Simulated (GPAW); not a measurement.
## Dielectric function and optical constants of Au

Aim: the dielectric function of Au, and the optical constants that follow from it. The cell comes from an older database entry, whose edges can differ from later determinations, mostly by under a per cent.

Main program and level: GPAW 26.7.0; DFT, PBE, plane-wave PAW (GPAW data sets), scalar-relativistic, RPA, optical limit.

The database entry behind the starting cell differs from later determinations by our own check (0.1 to 0.3 % short, probably kX units), so it need not match the best structure at ambient conditions.

## 1. Starting point

Symmetry: Fm-3m, No. 225, cubic system. The conventional cell has a = 4.070 Å, b = 4.070 Å, c = 4.070 Å, α = 90.00°, β = 90.00°, γ = 90.00°. Au has 12 Au at 2.88 Å nearest.

Structure file:

```xyz
1
Lattice="0.0000 2.0350 2.0350 2.0350 0.0000 2.0350 2.0350 2.0350 0.0000" Properties=species:S:1:pos:R:3 pbc="T T T"
Au    0.0000    0.0000    0.0000
```

## 2. Dielectric function, RPA

Transitions between filled and empty bands, summed over the zone, give the optical response, so mesh, band count and broadening shape it.

The induced potential is part of this response.

df.py reads:

```python
from gpaw.response.df import DielectricFunction

df = DielectricFunction('full.gpw', frequencies={'type': 'nonlinear', 'domega0': 0.03, 'omega2': 8},
                        ecut=50,
                        eta=0.15,
                        nbands=17,
                        rate=0.05,
                        txt='df.txt')
for direction in ['x']:
    df.get_dielectric_function(xc='RPA', direction=direction, filename=f'df_{direction}.csv')
```

Launch:

```
> OMP_NUM_THREADS=1 python df.py
```

Numbers of over 12 decimals in the logs are rounded to 6 here.

The log of the run:

```text
Using integrator: PointIntegrator
NonLinearFrequencyDescriptor(from 0.000 to 53.489 eV, 474 points)
Nonperiodic BCs:  [False False False]
Using integrator: PointIntegrator
NonLinearFrequencyDescriptor(from 0.000 to 53.489 eV, 474 points)
Nonperiodic BCs:  [False False False]
Using integrator: PointIntegrator

Calculating chi0 body with:
    Ground state adapter containing:
    Number of spins: 1
    Number of kpoints: 9261
    Number of irreducible kpoints: 286
    Number of completely occupied states: 5
    Number of partially occupied states: 6

    Linear response parametrization:
    q_c: [0.0, 0.0, 0.0]
    Number of frequency points: 474
    Planewave cutoff: 50.0
    Number of bands: 17
    Number of planewaves: 15
    Broadening (eta): 0.15

Integrating chi0 body.

Symmetries of q_c:
    Direct symmetries (Uq -> q): 48
    Indirect symmetries (TUq -> q): 0
In total 48 allowed symmetries.

286 groups of equivalent kpoints. 96.911781% reduction.

Integral kind: spectral function

Calculating chi0 optical extensions with:
    Ground state adapter containing:
    Number of spins: 1
    Number of kpoints: 9261
    Number of irreducible kpoints: 286
    Number of completely occupied states: 5
    Number of partially occupied states: 6

    Linear response parametrization:
    Number of frequency points: 474
    Planewave cutoff: 50.0
    Number of bands: 17
    Number of planewaves: 15
    Broadening (eta): 0.15
Integrating chi0 head and wings.

Symmetries of q_c:
    Direct symmetries (Uq -> q): 48
    Indirect symmetries (TUq -> q): 0
In total 48 allowed symmetries.

286 groups of equivalent kpoints. 96.911781% reduction.

Integral kind: spectral function wings

Calculating drude chi0 with:
    Number of frequency points:474
    Plasma frequency decay rate: 0.05 eV

    Ground state adapter containing:
    Number of spins: 1
    Number of kpoints: 9261
    Number of irreducible kpoints: 286
    Number of completely occupied states: 5
    Number of partially occupied states: 6

Symmetries of q_c:
    Direct symmetries (Uq -> q): 48
    Indirect symmetries (TUq -> q): 0
In total 48 allowed symmetries.

286 groups of equivalent kpoints. 96.911781% reduction.

Integral kind: intraband
Plasma frequency:
[[9.5-0.j 0. -0.j 0. +0.j]
 [0. -0.j 9.5-0.j 0. -0.j]
 [0. +0.j 0. +0.j 9.5-0.j]]
```

Wall time 6.5 s (1 thread of Intel Xeon Platinum 8559C (Emerald Rapids), shared host); peak memory 0.2 GiB.

Numbers from this step:

* main peak of the optical conductivity above 1 eV, first axis: 7.813 eV

Some rows of df_x.csv (energy; Re and Im without local fields; Re and Im with them):

```text
0.000000, 36097.589411, -0.000000, 36097.519222, -0.000000
0.460735, -402.635512, 90.191918, -402.706638, 90.191272
0.943989, -92.323239, 10.858552, -92.397912, 10.856812
1.451455, -33.564144, 3.461696, -33.648608, 3.456465
1.984998, -12.140308, 4.430076, -12.241398, 4.391836
2.546682, -5.907111, 6.300739, -5.953126, 6.240641
3.138794, -4.548378, 6.521349, -4.544676, 6.498919
3.763875, -3.389573, 8.027472, -3.424221, 8.031039
4.424758, -1.271811, 5.458654, -1.296358, 5.455191
5.124608, -0.848590, 4.144855, -0.892830, 4.147365
5.866977, 0.168319, 3.258630, 0.126726, 3.261281
6.655862, -0.118107, 4.105624, -0.175583, 4.130204
7.495775, -0.237633, 4.012611, -0.316300, 4.045436
8.391833, -0.558764, 3.453176, -0.642728, 3.477514
9.349861, -0.934500, 2.807421, -1.059544, 2.806029
10.376517, -0.388397, 2.032979, -0.546027, 2.003616
11.479449, 0.086409, 1.992977, -0.041430, 1.907148
12.667487, 0.176104, 2.068546, 0.061786, 1.918750
13.950874, -0.063070, 1.799301, -0.090917, 1.660924
```

The Im ε, E ∥ x has structure finer than the step of the table below, so its rows give means over 0.5 eV, whole bins alone (the curve runs from 0.305 to 14.0 eV). Peaks (eV: height): 2.32: 7.09, 2.90: 8.32, 3.72: 8.06, 4.52: 5.87, 7.10: 4.63.

The Im ε, E ∥ x by photon energy; means over each step:

```tsv
photon energy (eV)	Im ε, E ∥ x
1.0	10.4
1.5	3.49
2.0	4.48
2.5	6.62
3.0	7.33
3.5	7.21
4.0	5.74
4.5	5.17
5.0	4.09
5.5	3.97
6.0	3.76
6.5	4.27
7.0	4.36
7.5	4.25
8.0	4.03
8.5	3.59
9.0	3.12
9.5	2.65
10.0	2.18
10.5	1.94
11.0	1.83
11.5	1.84
12.0	1.92
12.5	1.92
13.0	1.93
13.5	1.78
```

Re ε, E ∥ x against photon energy:

```tsv
photon energy (eV)	Re ε, E ∥ x
0.5	-343
1.0	-81.5
1.5	-30.8
2.0	-11.9
2.5	-6.44
3.0	-4.62
3.5	-2.26
4.0	-4.04
4.5	-1.71
5.0	-1.15
5.5	-0.914
6.0	0.552
6.5	0.112
7.0	0.389
7.5	-0.310
8.0	-0.821
8.5	-0.566
9.0	-0.796
9.5	-0.993
10.0	-0.673
10.5	-0.499
11.0	-0.124
11.5	-0.0529
12.0	0.175
12.5	0.0423
13.0	-0.00428
13.5	-0.100
```

The Im ε, E ∥ x has structure finer than the step of the table below, so its rows give means over 0.5 eV, whole bins alone (the curve runs from 0.305 to 14.0 eV). Peaks (eV: height): without local fields 2.32: 7.17, 2.90: 8.39, 3.72: 8.06, 4.52: 5.86, 7.10: 4.62; with local fields 2.32: 7.09, 2.90: 8.32, 3.72: 8.06, 4.52: 5.87, 7.10: 4.63.

Im ε, E ∥ x against photon energy; means over each step:

```tsv
photon energy (eV)	without local fields	with local fields
1.0	10.4	10.4
1.5	3.49	3.49
2.0	4.52	4.48
2.5	6.69	6.62
3.0	7.38	7.33
3.5	7.21	7.21
4.0	5.74	5.74
4.5	5.17	5.17
5.0	4.09	4.09
5.5	3.98	3.97
6.0	3.75	3.76
6.5	4.25	4.27
7.0	4.35	4.36
7.5	4.22	4.25
8.0	4.01	4.03
8.5	3.57	3.59
9.0	3.12	3.12
9.5	2.67	2.65
10.0	2.19	2.18
10.5	1.99	1.94
11.0	1.90	1.83
11.5	1.92	1.84
12.0	2.03	1.92
12.5	2.06	1.92
13.0	2.10	1.93
13.5	1.93	1.78
```

Values under 1 per cm are given as 1. The absorption coefficient, E ∥ x by photon energy:

photon energy (eV), log10 absorption coefficient, E ∥ x (1/cm) and a bar from the least value:
```
    0.492        6.0 ##############
    1.010        6.0 ############
    1.486        5.9 #########
    1.985        5.9 #
    2.508        5.8 
    3.018        5.9 ######
    3.510        5.9 ######
    3.980        6.0 ##############
    4.516        6.0 ############
    4.981        5.9 ########
    5.515        6.0 ############
    6.021        5.9 #####
    6.494        6.0 ###############
    6.985        6.0 #################
    7.496        6.1 ######################
    8.026        6.1 ###########################
    8.516        6.1 ###########################
    9.023        6.1 ############################
    9.483        6.1 ##############################
   10.026        6.1 ##########################
   10.519        6.1 #########################
   11.029        6.0 #####################
   11.479        6.1 #######################
   12.023        6.1 ########################
   12.504        6.1 ##########################
   13.000        6.1 #############################
   13.512        6.1 ##############################
```

Table of refractive index n and extinction k by photon energy:

```tsv
photon energy (eV)	n	k
0.5	1.91	18.6
1.0	0.509	9.04
1.5	0.292	5.56
2.0	0.632	3.51
2.5	1.15	2.79
3.0	1.50	2.62
3.5	1.68	2.26
4.0	1.16	2.32
4.5	1.48	1.97
5.0	1.23	1.63
5.5	1.31	1.62
6.0	1.47	1.27
6.5	1.50	1.47
7.0	1.57	1.44
7.5	1.37	1.48
8.0	1.27	1.56
8.5	1.24	1.45
9.0	1.09	1.40
9.5	0.959	1.38
10.0	0.893	1.21
10.5	0.875	1.12
11.0	0.929	0.994
11.5	0.961	0.988
12.0	1.04	0.951
12.5	0.991	0.969
13.0	0.986	0.988
13.5	0.922	0.975
```

From ε follow the optical constants at some laser and lamp lines:

```tsv
wavelength (nm)	n	k	R (%)	1/α
1064	0.39	7.611	97.4	11 nm
532	1.19	2.963	64.9	14 nm
450	1.50	2.409	50.3	15 nm
405	1.42	2.597	55.0	12 nm
365	1.64	2.119	42.8	14 nm
308	1.13	2.276	53.5	11 nm
248	1.23	1.631	35.6	12 nm
```

In reflection the computed colour is orange: x = 0.349, y = 0.355, luminous reflectivity 70 %.

## 3. Outcome

| Item | Value |
| --- | --- |
| main peak of the optical conductivity above 1 eV, first axis | 7.81 eV |

At this level (PBE, RPA) Au is a metal; it reflects 66 % at 550 nm. In reflection the computed colour is orange: x = 0.349, y = 0.355, luminous reflectivity 70 %. The carriers' damping of 0.05 eV is typed, not computed; it shapes the response at the lowest energies. Spin-orbit coupling is left out although heavy atoms are present. The sum runs over mesh points, so small or evenly spaced maxima can still be ripples of the mesh. In this version of GPAW the matrix elements of the optical limit are incomplete, which can lower ε − 1 by up to a tenth where first-row anions or d states rule, and shift it by more in d metals. GPAW's carrier term has the form −ωp²/(ω + i·rate)², which damps like twice the rate and fails at low energy, so the curves leave the lowest energies out.

[Machine, clock and banner lines and Python warnings are left out of the logs.]

[Logs are printed without paths, hosts, clocks, repeated set-up lines and the standing remarks that a program may print on its own settings, such as how far it seeks lower states.]

[Hosts, paths, dates, database ids (printed as entryN), source tags and the programs' standing remarks are cut or masked in the printed files.]
